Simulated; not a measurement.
# Charge state −1 of H_i (antibonding, by N) in AlGaN2 (P3m1), part 2 of 2

Aim: the structure, spin and electronic states of H_i (antibonding, by N) in AlGaN2 (P3m1) with charge −1. The model is a cell of 72 host atoms with 1 H put in.

Plane-wave PAW DFT, PBEsol; relaxation and single points of a defect supercell at fixed charge in a uniform background.

So far: Starting point; Relaxation, PBEsol.

## Step 3: Single point on the relaxed structure

Level of this step: plane-wave PAW DFT, PBEsol; single point of a charged defect supercell on the structure relaxed with PBEsol.

The relaxed structure is kept and the sampling changed to a 2×2×2 shifted mesh. This run also reports how far each state near the gap is spread.

The sampling is now a 2×2×2 shifted mesh.

File qm1.point/input.yaml:

```yaml
crystal:
  checkpoint: "../qm1.relax.run"
  host: checkpoint
total_charge: -1
basis:
  ecutwfc: 420
  xc_grid: 2
hamiltonian:
  xc: pbesol
kpoints:
  mp_grid: { grid: [2, 2, 2], shift: [0.5, 0.5, 0.5] }
scf:
  occupations: { method: fermi_dirac, width: 0.01 }
  max_iter: 100
output:
  forces: true
  eigenvalues: true
  charged_corrections:
    epsilon: [5.11, 5.11, 5.28]
    static_epsilon: [9.11, 9.11, 10.27]
    defect_position: [0.49546, 0.50454, 0.586336]
  eigenstates: { localisation: true }
  populations: true
  band_densities: [{ bands: [v1, v1] }, { bands: [c1, c1] }]
  write_density: true
  write_potential: true
  volumetric_format: npy
  elf: true
checkpoint:
  read: "../qm1.relax.run"
  write: "../qm1.point.run"
  compress: false
  write_wavefunctions: false
  write_every: 100000
```

Launch:

```
$ dft run input.yaml --threads 4 --pin off --max-ram 7536MiB --backend cpu --events-out ev --progress --plain --runs-dir out
```

Numbers of over 12 decimals in the logs are rounded to 6 here.

Log:

```text
[...]
crystal.checkpoint: the structure is that of <dir>, a `relax` run, at its step 13: its result, under pbesol at a charge of -1 e; 73 atoms read, 0 with a starting moment; crystal.structure_sha256 for this input is
[...]
Crystal: 73 atoms, lattice volume = 786.622 Å³
Basis set: ecut = 420 eV, 15335 PW (Γ), exchange–correlation on 128×128×144 points (8 copies of the dense FFT grid, shifted against one another)
Bands: 308, of which v1, the nominal top of the filled ones, is band 235 counted from 1 (234 counted from 0)
Symmetry: 1 space group operations
[...]
k-points: 4 of 8 (time reversal used)
[...]
Stability of the state it starts from, as read at its close in the unpolarized treatment: not read negative (Ritz values of 1 − χ₀K, real part plus size of imaginary part, from 1.1 to 1.3, by its mixing steps under no symmetry)
[...]
iter 1 solved again at ethr=6.12e-6 eV; its pass at ethr=3.10e-3 eV (dr2=2.88e-2 eV) is discarded
[...]
SCF iter   7: F=-90520.836651 eV  HF=-90520.836651 eV  |F-HF|=6.08e-9  |Δ(HF+E_count)|=   3.99e-8  Δρ=1.04e-6  dr2=7.81e-9  ethr=2.13e-11  ⟨swp⟩=10.5  Hψ=6758  notcnv=0
SCF 1 converged in 7 iterations: F = -90520.836651 eV  dr2 = 7.81e-9
[...]
SCF converged after 7 iterations
Free energy (F): -90520.836651 eV
[...]
Internal energy: -90520.836651 eV  (E = F + TS)
E sigma→0 (E₀):  -90520.836651 eV
Fermi energy:    10.955286 eV
[...]
--- Forces (eV/Å), atoms counted from 1 ---
  atom   1  Al     0.02665370    -0.01339598     0.00731983
  atom   2  Ga     0.00829770    -0.00866490     0.00716637
  [... 11 atoms left out ...]
  atom  14  Ga    -0.00125071    -0.01296003     0.01660323
  atom  15  N     -0.01014796     0.04968917     0.00463365
  [... 17 atoms left out ...]
  atom  33  Al     0.03916623    -0.02785547     0.00238280
  [... 4 atoms left out ...]
  atom  38  Ga     0.01951736    -0.00867583    -0.00801066
  atom  39  N     -0.04775859     0.01492356    -0.04240592
  [... 1 atom left out ...]
  atom  41  Al     0.02173729    -0.01358341     0.00420790
  [... 4 atoms left out ...]
  atom  46  Ga     0.00048638     0.01414804     0.01858847
  atom  47  N     -0.03896705    -0.01226276     0.00359220
  [... 17 atoms left out ...]
  atom  65  Al     0.03651142    -0.01278319     0.00302352
  [... 7 atoms left out ...]
  atom  73  H      0.01343350    -0.01236255     0.00342490
  max |Σ_I F_I| component: 2.97e-5 eV/Å
[...]
F Makov-Payne    = n/a  (the rows are of the electrons' constant alone; dft place-levels tells what screens the charge)
[...]
--- Band table (eV) ---
[...]
[... further k-points left out ...]
--- Löwdin populations: 73 sites ---
  site symbol       q [e]
     0     Al      1.9187
     1     Ga     12.2807
  [... 11 atoms left out ...]
    13     Ga     12.3097
    14      N      5.9377
  [... 17 atoms left out ...]
    32     Al      1.9192
  [... 4 atoms left out ...]
    37     Ga     12.3090
    38      N      5.9371
  [... 1 atom left out ...]
    40     Al      1.9189
  [... 4 atoms left out ...]
    45     Ga     12.3101
    46      N      5.9377
  [... 17 atoms left out ...]
    64     Al      1.9191
  [... 7 atoms left out ...]
    72      H      1.1943
  spilling = 0.003965 (of n_electrons = 470.000000)
--- Band densities, each state counted as filled ---
  window                                       electrons  max residual (eV)  cut levels
  bands: [v1, v1]                               2.000000             1.9e-9           0
  bands: [c1, c1]                               2.000000             7.7e-5           0
```

Elapsed: 72 s, on 4 threads of Arm Neoverse V2, shared host; peak memory 4.5 GiB.

In the SCF lines HF is the Harris–Foulkes energy and dr2 the Hartree energy of the density residual, in eV; the loop may stop once dr2 is under the threshold and the program's other checks hold. Hψ counts applications of the Hamiltonian.

Under PBEsol at a 2×2×2 shifted mesh the largest force component on this structure is 0.05 eV/Å.

States next to the filling edge at the first k-point, on the run's own zero (eigenstates.tsv). The participation number counts the atoms that a state is spread over, of 73; bands count from 0.

```csv
spin,band,energy (eV),occupation,participation,largest share on,share
both,229,7.911,2.00,31.4,N36,0.07
both,230,7.956,2.00,40.7,N48,0.06
both,231,7.994,2.00,40.0,N56,0.05
both,232,8.104,2.00,41.5,N16,0.06
both,233,8.252,2.00,23.0,N64,0.09
both,234,9.831,2.00,6.6,H73,0.35
both,235,12.644,0.00,63.0,N4,0.03
both,236,12.927,0.00,68.6,Al29,0.02
both,237,13.086,0.00,69.5,Al13,0.02
both,238,13.324,0.00,59.1,N60,0.03
both,239,13.410,0.00,54.4,Ga42,0.04
```

Under PBEsol at the first k-point of a 2×2×2 shifted mesh, the highest filled state is spread over 7 of 73 atoms, and the lowest empty one, 2.81 eV above it, is spread over 63 of 73 atoms.

Löwdin populations of the atoms near the centre, and their excess over far atoms of the same element, which can also hold differences between inequivalent host sites (the log counts sites from 0):

```csv
atom,distance from the centre (Å),electrons,excess
N39,1.11,5.937,0.070
H73,1.27,1.194,-
Al65,1.80,1.919,-0.001
Al33,1.81,1.919,-0.001
Ga38,1.84,12.309,0.028
N47,2.41,5.938,0.071
N15,2.42,5.938,0.071
Ga46,2.75,12.310,0.030
```

Smooth density of the highest filled band in the ac plane at fractional y = 0.505, through the centre, with atoms of Ga and H within 0.45 Å of it.

Ten steps, logarithmic in the rise over the least value, from '_' (0.00 Å⁻³) to '@' (0.38 Å⁻³), each cell a mean:
```
____________________________________________________
____________________________________________________
____________________________________________________
____________________________________________________
__________________..::::..__________________________
____________::::::==****++--::::____________________
____________..::==##%%@@##++--::____________________
______________..==##@@@@%%**::______________________
__________::::..::**##%%##==..::::..________________
__________--++==::::==++--..==++==..________________
__________..==++--__....__::==++::__________________
______........::..________..::........______________
______........__________________......______________
________....____________________....________________
____________________________________________________
____________________________________________________
____________________________________________________
____________________________________________________
____________________________________________________
____________________________________________________
____________________________________________________
____________________________________________________
____________________________________________________
____________________________________________________
```
Columns run along a (9.4 Å), rows up along c (10.2 Å). Atoms in or near the plane, at fractional coordinates: Ga at (0.24, 0.74), Ga at (0.55, 0.74), H at (0.44, 0.68).

Smooth density of the lowest empty band in the ac plane at fractional y = 0.505, through the centre, with atoms of Ga and H within 0.45 Å of it.

Values in units of 1e-3 Å⁻³, 13 rows by 16 columns, each cell a mean:
```
1.8 2.3 1.7 1.1 1.2 2.0 3.0 2.8 1.8 1.2 1.4 2.2 2.6 1.9 1.2 1.2
1.9 1.4 1.5 1.9 2.2 2.1 1.8 1.8 2.1 2.3 2.1 1.7 1.6 2.1 2.5 2.5
2.3 1.4 2.1 2.7 1.8 0.9 0.4 0.4 1.0 1.9 3.0 1.9 1.5 2.4 2.6 2.9
4.2 3.2 4.1 3.9 1.9 0.9 2.5 1.9 0.7 1.8 4.4 3.8 3.2 4.2 3.5 4.2
1.7 2.1 2.1 1.5 0.7 0.8 2.6 2.1 0.5 0.7 1.6 2.1 2.1 1.6 1.4 1.3
0.3 0.7 0.4 2.2 2.5 0.4 0.3 0.2 0.5 3.2 1.9 0.4 0.6 0.5 5.2 4.2
1.0 1.5 0.9 1.4 1.6 0.8 1.4 1.4 0.8 1.9 1.0 0.7 1.2 0.8 1.5 1.3
2.5 2.4 1.9 1.5 1.7 2.2 2.6 2.5 2.0 1.4 1.3 1.7 2.1 2.1 1.9 2.1
2.8 2.1 2.1 2.5 2.7 2.8 2.2 2.2 2.6 2.6 2.5 2.1 2.0 2.6 3.0 3.2
5.7 3.9 4.2 3.9 3.3 4.9 3.7 3.8 4.4 3.0 4.8 4.3 3.9 5.5 4.6 5.6
5.6 4.6 4.1 3.0 2.6 3.8 3.9 3.8 3.4 2.5 3.6 4.3 4.6 5.3 4.4 5.1
0.9 1.6 0.8 2.5 4.8 0.7 1.3 1.1 1.1 5.7 1.8 1.0 1.6 0.8 4.2 3.2
0.5 1.2 0.6 2.9 5.6 0.8 1.3 1.2 1.3 6.3 2.1 0.8 1.3 0.7 6.1 4.8
```
Columns run along a (9.4 Å), rows up along c (10.2 Å). Atoms in or near the plane, at fractional coordinates: Ga at (0.24, 0.74), Ga at (0.55, 0.74), H at (0.44, 0.68).

ELF in the ac plane at fractional y = 0.505, through the centre, with atoms of Ga and H within 0.45 Å of it. It is the smooth field of the valence electrons, not physical close to the nuclei.

Ten even steps from '_' (0.04) to '@' (0.95), each cell a mean:
```
--..__..--++****==::____..==++**++==::__..--++****++
____________....____________......__________........
____________________________________________________
__________........________..........________........
....____............______............____..........
....__......____....::--....____......__........__..
..______....____..--##%%==..____......____..........
..______..........==@@@@**::........______..........
::______::==++==::::**##--..--++++--..____::==++**++
++..__..++##%%##++........--##%%%%**--____==##%%%%##
**::__::**%%%%%%##==..__::**%%%%%%##==__..++%%%%%%%%
**::__--**%%%%%%##++....--##%%%%%%##==....++##%%%%%%
--..__..==******++--..__::==******++::____::++****++
__________........________..........________........
____________________________________________________
__________........__________........________........
....__................__..............____..........
....__......____......__......__..............____..
..______............____..............____......__..
..______..::::::....______..::::::..______....::::::
::______::++**++==::____..--++**++==..____::==++++==
++..__..++##%%%%##==..__::**##%%%%**--____--**%%%%##
**::__::**%%%%%%%%++..__==##%%%%%%##==__..++##%%%%%%
**::..::**%%%%%%%%++....--##%%%%%%##==....++##%%%%%%
```
Columns run along a (9.4 Å), rows up along c (10.2 Å). Atoms in or near the plane, at fractional coordinates: Ga at (0.24, 0.74), Ga at (0.55, 0.74), H at (0.44, 0.68).

From the caveats of place-levels on the PBEsol run of this state at a 2×2×2 shifted mesh, each cut to its opening words:

- charge −1: its displacements don't fall off away from the defect: farther atoms stand 0.021 Å off the host's places

## Step 4: Summary of results

```
charge                                                                 : −1
total moment                                                           : none, the run has no spin polarisation
energy gained in the first finished relaxation of this state as set up : 5.68 eV, from the start as set up
largest displacement from the places given at the start                : 1.27 Å
neighbours of H73                                                      : Ga 1.82, Ga 1.82, Ga 1.83, N 2.30, N 2.30, N 2.30, N 2.36 Å
correction by place-levels, image charge and alignment (PBEsol)        : 0.21 eV
highest filled state at the first k-point                              : spread over 7 of 73 atoms
lowest empty state at the first k-point                                : 2.81 eV above it, spread over 63 of 73 atoms
```

In words: At charge −1 the cell relaxes by 5.68 eV from its start (a figure that depends in part on that start) in its first finished relaxation; after the last one (PBEsol) atoms stand up to 1.27 Å from the places given at the start; at the first k-point the highest filled state is spread over 7 of 73 atoms and the lowest empty one lies 2.81 eV above it. place-levels (PBEsol) holds charge −1 at 0 μB, and puts (0/−1) at 1.76 eV (no change of the lowest state) above the valence top, with a gap of 2.82 eV. The energy fell by 5.676 eV from the randomly displaced start; against the sites as typed, H73 ends farthest off, by 1.27 Å, once the mean shift is taken out. H73 ends 1.27 Å from where it was put, so the defect's name tells the start alone. Against a neutral run at the same places, place-levels reads the difference in charge as narrow (1.27 Å where it is widest against the cell, wide from 1.42 Å); the carrier so read can be that of either run. What this leaves open: PBEsol makes the gap too small and tends to spread out bound carriers.

[Logs are printed without paths, hosts, clocks, repeated set-up lines and the standing remarks that a program may print on its own settings, such as how far it seeks lower states.]

[Hosts, paths, dates, database ids (printed as entryN), source tags and the programs' standing remarks are cut or masked in the printed files.]

[A defect's name tells the site on which it was built; relaxed atoms can leave that site.]

[For some hosts the program warned that the k-mesh of the response run may be too coarse for force constants and the static dielectric constant; such warnings are not shown here.]
